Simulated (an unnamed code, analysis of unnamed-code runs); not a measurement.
**Where Al_i (6-fold void) puts its levels in the gap of AlH3 (R-3c)**

Aim: at which Fermi levels does Al_i (6-fold void) in AlH3 (R-3c) change its charge? The model is a cell of 64 host atoms with 1 Al put in.

Calculated with the unnamed code; place-levels on r2SCAN runs: charge-transition levels and formation energies with image-charge correction and potential alignment at the atomic sites.

### Step 1. The starting structure

The cell holds 65 atoms: 17 Al and 48 H. Cell: a = 9.364 Å, b = 9.364 Å, c = 9.364 Å, α = 56.5°, β = 56.5°, γ = 56.5°. It derives from AlH3 (space group R-3c). Nearest the centre at fractional (0.091, 0.091, 0.091): Al65 at 0.00 Å, H16 at 1.81 Å, H19 at 1.81 Å, H36 at 1.81 Å, H15 at 1.84 Å, H37 at 1.84 Å, H22 at 1.84 Å, Al2 at 2.13 Å.

The host's dielectric constants go in as inputs: (4.62, 4.62, 4.82) for the electrons alone, (11.29, 11.29, 13.67) with the ions, computed on the host (DFPT, PBEsol, on the r2SCAN cell), and a cell off the functional's own equilibrium shifts the ionic part.

The cell's shortest repeat is 8.9 Å.

### Step 2. Charge states

A transition level is the Fermi level at which two charge states cost the same, so each charge needs its own total energy, at its own relaxed structure.

Each atom starts 0.05 Å or so off its site in a random direction: a symmetric start keeps its symmetry, and would miss off-centre moves and Jahn–Teller distortions. Forces are taken at the zone centre alone. The cell holds 2 electrons fewer than the neutral one, with a uniform background that keeps it neutral on the whole. The electron count is odd, so at least one spin is unpaired; this run locks the moment at 1 μB.

The sampling was tested on the host first: at the k-points planned (1x1x1 Gamma-centred) its energy lies 0.024 eV an atom from the dense-mesh value, so the final energies take a denser sampling.

One of the inputs; charge, spin and start change from state to state.

Contents of qp2_M1.relax_smeared/input.yaml:

```yaml
crystal:
  lattice:
    - [4.43282735, 2.5592941, 7.84086127]
    - [-4.43282735, 2.5592941, 7.84086127]
    - [0.0, -5.11858809, 7.8408613]
  atoms:
    - { symbol: Al, position: [0.25, 0.25, 0.25] }
    - { symbol: Al, position: [0.0, 0.0, 0.0] }
    - { symbol: H, position: [0.18866411, 0.375, 0.06133589] }
    - { symbol: H, position: [0.375, 0.06133589, 0.18866411] }
[... 3 atom lines left out ...]
    - { symbol: H, position: [0.06133589, 0.18866411, 0.375] }
    - { symbol: Al, position: [0.25, 0.25, 0.75] }
    - { symbol: Al, position: [0.0, 0.0, 0.5] }
[... 3 atom lines left out ...]
    - { symbol: H, position: [0.125, 0.43866411, 0.81133589] }
    - { symbol: H, position: [0.31133589, 0.125, 0.93866411] }
    - { symbol: H, position: [0.06133589, 0.18866411, 0.875] }
    - { symbol: Al, position: [0.25, 0.75, 0.25] }
    - { symbol: Al, position: [0.0, 0.5, 0.0] }
    - { symbol: H, position: [0.18866411, 0.875, 0.06133589] }
[... 1 atom line left out ...]
    - { symbol: H, position: [0.43866411, 0.81133589, 0.125] }
    - { symbol: H, position: [0.125, 0.93866411, 0.31133589] }
[... 10 atom lines left out ...]
    - { symbol: Al, position: [0.75, 0.25, 0.25] }
    - { symbol: Al, position: [0.5, 0.0, 0.0] }
[... 1 atom line left out ...]
    - { symbol: H, position: [0.875, 0.06133589, 0.18866411] }
    - { symbol: H, position: [0.93866411, 0.31133589, 0.125] }
[... 1 atom line left out ...]
    - { symbol: H, position: [0.81133589, 0.125, 0.43866411] }
[... 25 atom lines left out ...]
    - { symbol: Al, position: [0.090567, 0.090567, 0.090567] }
  host:
    repeats: [2, 2, 2]
    atoms:
      - { symbol: Al, position: [0.5, 0.5, 0.5] }
      - { symbol: Al, position: [0.0, 0.0, 0.0] }
      # ... 6 more atoms of the perfect host
total_charge: 2
basis:
  ecutwfc: 500
  xc_grid: 2
hamiltonian:
  xc: r2scan
kpoints:
  mp_grid: { grid: [1, 1, 1] }
magnetization:
  spin_polarized: true
  initial_magnetization: 1
  spin_locking: { lock_magnetization: hard }
scf:
  occupations: { method: fermi_dirac, width: 0.01 }
  max_iter: 100
output:
  forces: true
  charged_corrections:
    epsilon: [4.62, 4.62, 4.82]
    static_epsilon: [11.29, 11.29, 13.67]
    defect_position: [0.090567, 0.090567, 0.090567]
relax:
  f_tol: 0.01
  max_steps: 80
  random_displacement: { amplitude: 0.05, seed: 9576 }
checkpoint:
  write: "../qp2_M1.relax_smeared.run"
  compress: false
  write_wavefunctions: true
  write_every: 100000
```

Started as:

```console
> dft run input.yaml --threads 4 --pin off --max-ram 7536MiB --backend cpu --events-out ev --progress --plain --runs-dir out
```

The relaxed structure is kept and the sampling changed to a 2×2×2 shifted mesh.

The run of this state that the levels use, under r2SCAN:

Contents of qp2_M1.point/input.yaml:

```yaml
crystal:
  checkpoint: "../qp2_M1.relax_smeared.run"
  host: checkpoint
total_charge: 2
basis:
  ecutwfc: 500
  xc_grid: 2
hamiltonian:
  xc: r2scan
kpoints:
  mp_grid: { grid: [2, 2, 2], shift: [0.5, 0.5, 0.5] }
magnetization:
  spin_polarized: true
  initial_magnetization: 1
  spin_locking: { lock_magnetization: hard }
scf:
  occupations: { method: fermi_dirac, width: 0.01 }
  max_iter: 100
output:
  forces: true
  eigenvalues: true
  charged_corrections:
    epsilon: [4.62, 4.62, 4.82]
    static_epsilon: [11.29, 11.29, 13.67]
    defect_position: [0.090567, 0.090567, 0.090567]
  eigenstates: { localisation: true }
  populations: true
  efg: {}
  band_densities: [{ bands: [v1, v1] }, { bands: [c1, c1] }]
  write_density: true
  write_potential: true
  volumetric_format: npy
checkpoint:
  read: "../qp2_M1.relax_smeared.run"
  write: "../qp2_M1.point.run"
  compress: false
  write_wavefunctions: false
  write_every: 100000
```

Relaxations under r2SCAN at the zone centre alone; times on 4 threads of Arm Neoverse V1, shared host:

| charge | moment (μB) | occupations | outcome | steps | largest displacement against the far atoms (Å) | time |
| --- | --- | --- | --- | --- | --- | --- |
| +2 | 1 | fermi-dirac | converged | 6 | 0.41 | 86 s |
| +3 | 0 | fermi-dirac | converged | 6 | 0.35 | 32 s |

Single points under r2SCAN at a 2×2×2 shifted mesh; times on 4 threads of Arm Neoverse V1, shared host:

| charge | moment (μB) | occupations | outcome | time |
| --- | --- | --- | --- | --- |
| +2 | 1 | fermi-dirac | converged | 99 s |
| +3 | 0 | fermi-dirac | converged | 34 s |

Distances (Å) from Al65 to the nearest atoms after relaxation with r2SCAN:

| charge | moment (μB) | 1. | 2. | 3. | 4. | 5. | 6. |
| --- | --- | --- | --- | --- | --- | --- | --- |
| +2 | 1 | H 1.70 | H 1.70 | H 1.70 | H 1.76 | H 1.76 | H 1.76 |
| +3 | 0 | H 1.69 | H 1.69 | H 1.69 | H 1.78 | H 1.78 | H 1.78 |

### Step 3. Levels against the band edges, r2SCAN

A charged cell interacts with its images and the background, and its potential has another zero than the host's. place-levels removes the first by a point-charge model, screened by the static dielectric constant since the ions have relaxed around the charge, and the second by comparing potentials at atoms far from the defect.

The host is a run of the defect-free crystal in the same cutoffs, grids and k-points, so that basis and sampling errors cancel in part in the differences. The host is run in a cell of 8 atoms on a matching mesh. Its band edges are searched through the zone by a band path, so the gap is smaller than, or equal to, that on the mesh. Chemical potentials are energies per atom of Al (fcc), run with the same functional and cutoff.

Contents of levels.point.yaml:

```yaml
host:
  run: host.point.run
states: [qp2_M1.point.run, qp3.point.run]
geometry_from:
  qp2_M1.point.run: qp2_M1.relax_smeared.run
  qp3.point.run: qp3.relax_smeared.run
  host.point.run: host.relax.run
chemical_potentials:
  Al:
    energy: -540.416008
    dataset: <sha256 of the dataset>
epsilon: [4.62, 4.62, 4.82]
static_epsilon: [11.29, 11.29, 13.67]
vertical:
  - { from: qp2_M1.point.run, to: qp2_M1.point_neutral.run }
  - { from: qp3.point.run, to: qp3.point_neutral.run }
```

Started as:

```console
> dft place-levels levels.point.yaml -- --threads 4 --pin off --max-ram 7536MiB
```

Numbers of over 12 decimals in the logs are rounded to 6 here.

What it wrote:

```text
[... repeated set-up lines and file paths are left out, and long positions are rounded to six places ...]
(+3/+2) 2.774 eV above the valence edge, 0.265 eV under the conduction edge
formation energy of charge +3: -4.596 eV with the Fermi level at the valence edge
formation energy of charge +2: -1.822 eV with the Fermi level at the valence edge
vertical +2 to 0: no energy, since no alignment is typed
  the change from vertical[0].from (qp2_M1.point.run) to vertical[0].to (qp2_M1.point_neutral.run): by its potential at epsilon [4.62, 4.62, 4.82] it stands at 0.082 0.083 0.082, with an rms radius of about 4.2 Å (2.4 2.4 2.4 Å across the planes of the cell's [...]
vertical +3 to 0: no energy, since no alignment is typed
  the change from vertical[1].from (qp3.point.run) to vertical[1].to (qp3.point_neutral.run): by its potential at epsilon [4.62, 4.62, 4.82] it stands at 0.092 0.092 0.092, with an rms radius of about 3.9 Å (2.3 2.3 2.3 Å across the planes of the cell's [...]
  edges by r2scan, gap 3.039 eV; the host is sampled to repeats of 17.73 Å
  the defect's cells are sampled to repeats of 17.73 Å, like sampling
  charge +3: -9963.8680 eV with its correction of +2.814 eV, at epsilon [11.29, 11.29, 13.67], aligned at sites: +0.2989 eV, mean over 8 atomic sites at or beyond 4.43 Å from the defect at [0.0906, 0.0906, 0.0906], with +0.000000 for the charge's moments and [...]
  charge +2: -9960.2439 eV with its correction of +1.627 eV, at epsilon [11.29, 11.29, 13.67], aligned at sites: +0.3875 eV, mean over 8 atomic sites at or beyond 4.43 Å from the defect at [0.0906, 0.0906, 0.0906], with +0.000000 for the charge's moments and [...]
  of states[1] (qp3.point.run): it parts from the run at its places by a charge that spreads by about 2.3 Å along one vector (1.3 Å or more is wide), by its potential at epsilon [4.62, 4.62, 4.82], taken for that of held ions (one typed too small widens it), [...]
  of states[0] (qp2_M1.point.run): it parts from the run at its places by a charge that spreads by about 2.4 Å along one vector (1.3 Å or more is wide), by its potential at epsilon [4.62, 4.62, 4.82], taken for that of held ions (one typed too small widens [...]
  of vertical[0].from (qp2_M1.point.run): its sublattices stand up to 0.0372 Å off the host's, which by the two runs' forces adds about +0.09 eV to its energy against the host's, and moves the band edges: relax the crystal first, and build the cells on it; [...]
  vertical[0].to (qp2_M1.point_neutral.run): levels filled in part (TS 0.006 eV): its energy is of no whole electron's
  of vertical[0].to (qp2_M1.point_neutral.run): its moments are held at its close (magnetization.spin_locking), by a field of 0.160 eV a Bohr magneton, and its energy and levels are of the state that this holds: a run that lets them go can end lower; [...]
  of vertical[1].from (qp3.point.run): its sublattices stand up to 0.0413 Å off the host's, which by the two runs' forces adds about +0.10 eV to its energy against the host's, and moves the band edges: relax the crystal first, and build the cells on it; [...]
  vertical[1].to (qp3.point_neutral.run): levels filled in part (TS 0.005 eV): its energy is of no whole electron's
  of vertical[1].to (qp3.point_neutral.run): its moments are held at its close (magnetization.spin_locking), by a field of 0.172 eV a Bohr magneton, and its energy and levels are of the state that this holds: a run that lets them go can end lower; [...]
```

Run time: 0.33 s. Hardware: 4 threads of Arm Neoverse V1, shared host.

Levels between the charges placed, in eV above the valence top:

|  | gap (eV) | (+3/+2) |
| --- | --- | --- |
| r2SCAN | 3.04 | 2.77 |

Corrections by state:

| charge | moment (μB) | image terms and alignment (eV) | band filling (eV) | ε used | over the lowest of its charge, as the program ranks them, band filling apart (eV) |
| --- | --- | --- | --- | --- | --- |
| +3 | 0.0 | 2.814 | - | principal values (11.29, 11.29, 13.67) | 0.000 |
| +2 | 1.0 | 1.627 | - | principal values (11.29, 11.29, 13.67) | 0.000 |

The charged structures listed were also run neutral, and place-levels reads from each pair, by the potential or the spins, how wide the charge is by which they differ; that can be the carrier of either run.

| charge | rms radius (Å) | spread where it is widest against the cell (Å) | wide from (Å) | reading |
| --- | --- | --- | --- | --- |
| +3 | 3.9 | 2.25 | 1.26 | wide |
| +2 | 4.2 | 2.43 | 1.26 | wide |

The neutral runs of these pairs need not share the spin of the lowest neutral state, and very wide values only mean spread over the cell.

From the program's caveats on the states, each cut to its opening words:

- charge +3: it parts from the run at its places by a charge that spreads by about 2.3 Å along one vector (1.3 Å or more is wide), by its potential at epsilon [4.62, 4.62, [...]
- charge +3: its alignment with the host at atomic sites is doubtful: the mean over the far sites moves by -0.0559 eV from their farther parts to their nearer, more than [...]
- charge +3: its alignment with the host at atomic sites is doubtful: the bonds of the host's hydrogens, which are not read, differ in the charged cell from the host's by [...]
- charge +3: its sublattices stand up to 0.0413 Å off the host's, which by the two runs' forces adds about +0.10 eV to its energy against the host's, and moves the band [...]
- charge +2 (1 μB): it parts from the run at its places by a charge that spreads by about 2.4 Å along one vector (1.3 Å or more is wide), by its potential at epsilon [4.62, 4.62, [...]
- charge +2 (1 μB): its alignment with the host at atomic sites is doubtful: the mean over the far sites moves by -0.0747 eV from their farther parts to their nearer, more than [...]
- charge +2 (1 μB): the host's ions (past the first shell or, of a walk that freed a part, those that it held) aren't shown at rest: they stand up to 0.229 Å off their sites, 0.98 [...]
- charge +2 (1 μB): its sublattices stand up to 0.0372 Å off the host's, which by the two runs' forces adds about +0.09 eV to its energy against the host's, and moves the band [...]
- charge +2 (1 μB): its moments are held at its close (magnetization.spin_locking), by a field of 0.052 eV a Bohr magneton, and its energy and levels are of the state that this [...]
- charge +2 (1 μB): flagged: stability check not made

The host's formation energy from the elements is -0.067 eV per atom; it sets how far the chemical potentials can move.

Limit set by the element alone; other compounds of these elements are not counted. Chemical potentials from the elements' reference states: Al 0.00 eV, H -0.09 eV. Formation energies (Al-rich), with the Fermi level at the valence top and at the conduction bottom (gap 3.04 eV):

| charge | at valence top (eV) | at conduction bottom (eV) | correction included (eV) |
| --- | --- | --- | --- |
| +3 | -4.60 | 4.52 | 2.81 |
| +2 | -1.82 | 4.26 | 1.63 |

Fermi level (eV), lowest formation energy (eV) and a bar from the least value:
```
     0.00      -4.60 
     0.28      -3.77 ###
     0.55      -2.94 ######
     0.83      -2.11 ########
     1.10      -1.28 ###########
     1.38      -0.46 ##############
     1.66       0.38 #################
     1.93       1.21 ####################
     2.21       2.04 ######################
     2.49       2.87 #########################
     2.76       3.69 ############################
     3.04       4.26 ##############################
```

Limit set by the element alone; other compounds of these elements are not counted. Chemical potentials from the elements' reference states: H 0.00 eV, Al -0.27 eV. Formation energy by charge state (H-rich; gap 3.04 eV):

| charge | at valence top (eV) | at conduction bottom (eV) | correction included (eV) |
| --- | --- | --- | --- |
| +3 | -4.33 | 4.79 | 2.81 |
| +2 | -1.56 | 4.52 | 1.63 |

Fermi level (eV), lowest formation energy (eV) and a bar from the least value:
```
     0.00      -4.33 
     0.28      -3.50 ###
     0.55      -2.67 ######
     0.83      -1.85 ########
     1.10      -1.02 ###########
     1.38      -0.19 ##############
     1.66       0.65 #################
     1.93       1.47 ####################
     2.21       2.30 ######################
     2.49       3.13 #########################
     2.76       3.96 ############################
     3.04       4.52 ##############################
```

### Step 4. The same at the relaxations' own k-points

The relaxations' own energies give the levels at their sampling, for comparison.

Contents of levels.relax_mesh.yaml:

```yaml
host:
  run: host.relax.run
states: [qp2_M1.relax_smeared.run, qp3.relax_smeared.run]
chemical_potentials:
  Al:
    energy: -540.416008
    dataset: <sha256 of the dataset>
```

Started as:

```console
> dft place-levels levels.relax_mesh.yaml -- --threads 4 --pin off --max-ram 7536MiB
```

What it wrote:

```text
(+3/+2) 2.069 eV above the valence edge, 0.951 eV under the conduction edge
formation energy of charge +3: -4.847 eV with the Fermi level at the valence edge
formation energy of charge +2: -2.777 eV with the Fermi level at the valence edge
  edges by r2scan, gap 3.020 eV; the host is sampled to repeats of 8.87 Å
[... the lines on each state left out ...]
```

Run time: 0.1 s. Hardware: 4 threads.

Levels between neighbouring charges, in eV above the valence top:

|  | gap (eV) | (+3/+2) |
| --- | --- | --- |
| the zone centre alone | 3.02 | 2.07 |
| a 2×2×2 shifted mesh | 3.04 | 2.77 |

Going from the zone centre alone to a 2×2×2 shifted mesh moves the levels that carry no band-filling term by up to 0.70 eV and formation energies against the elements by up to 0.96 eV.

### Step 5. What came out

```yaml
gap_of_the_host: 3.04 eV (r2SCAN)
level_plus_3_plus_2: 2.77 eV above the valence top
lowest_of_the_charges_placed_just_above_the_valence_top_0p02_ev: +3
lowest_of_the_charges_placed_just_below_the_conduction_bottom_0p02_ev: +2
lowest_formation_energy_at_mid_gap_of_the_charges_run_al_rich: -0.04 eV
lowest_formation_energy_at_mid_gap_of_the_charges_run_h_rich: 0.23 eV
```

In words: Of the charges placed (+2 and +3), the lowest changes at 2.77 eV (+3/+2) above the valence top, in a gap of 3.04 eV. (+3/+2) lies nearer to a band edge than the share of the finite-size correction in it (1.19 eV), and that correction holds for a localised charge alone. Charges above +3 and below +2 were not placed, so these runs say nothing of levels that involve them. States placed: +3 at 0 μB; +2 at 1 μB. Other spin states or structures, where not listed, weren't placed. Corrections reach 2.8 eV, so the cell is small for these charges and their levels are rough. Going from the zone centre alone to a 2×2×2 shifted mesh moves the levels that carry no band-filling term by up to 0.70 eV and formation energies against the elements by up to 0.96 eV. The program doubts the alignment of potentials for at least one state, a sign that the cell is small. Keep in mind: the images are only 8.9 Å apart; r2SCAN makes the gap too small and tends to spread out bound carriers; force components of up to 0.25 eV/Å remain in a run at the final settings.

[Logs are printed without paths, hosts, clocks, repeated set-up lines and the standing remarks that a program may print on its own settings, such as how far it seeks lower states.]

[Hosts, paths, dates, database ids (printed as entryN), source tags and the programs' standing remarks are cut or masked in the printed files.]

[Where a table of states has a column of steps, it counts the stored structures, which are thinned; the runs took as many ionic steps or more.]

[A defect's name tells the site on which it was built; relaxed atoms can leave that site.]

[For some hosts the program warned that the k-mesh of the response run may be too coarse for force constants and the static dielectric constant; such warnings are not shown here.]
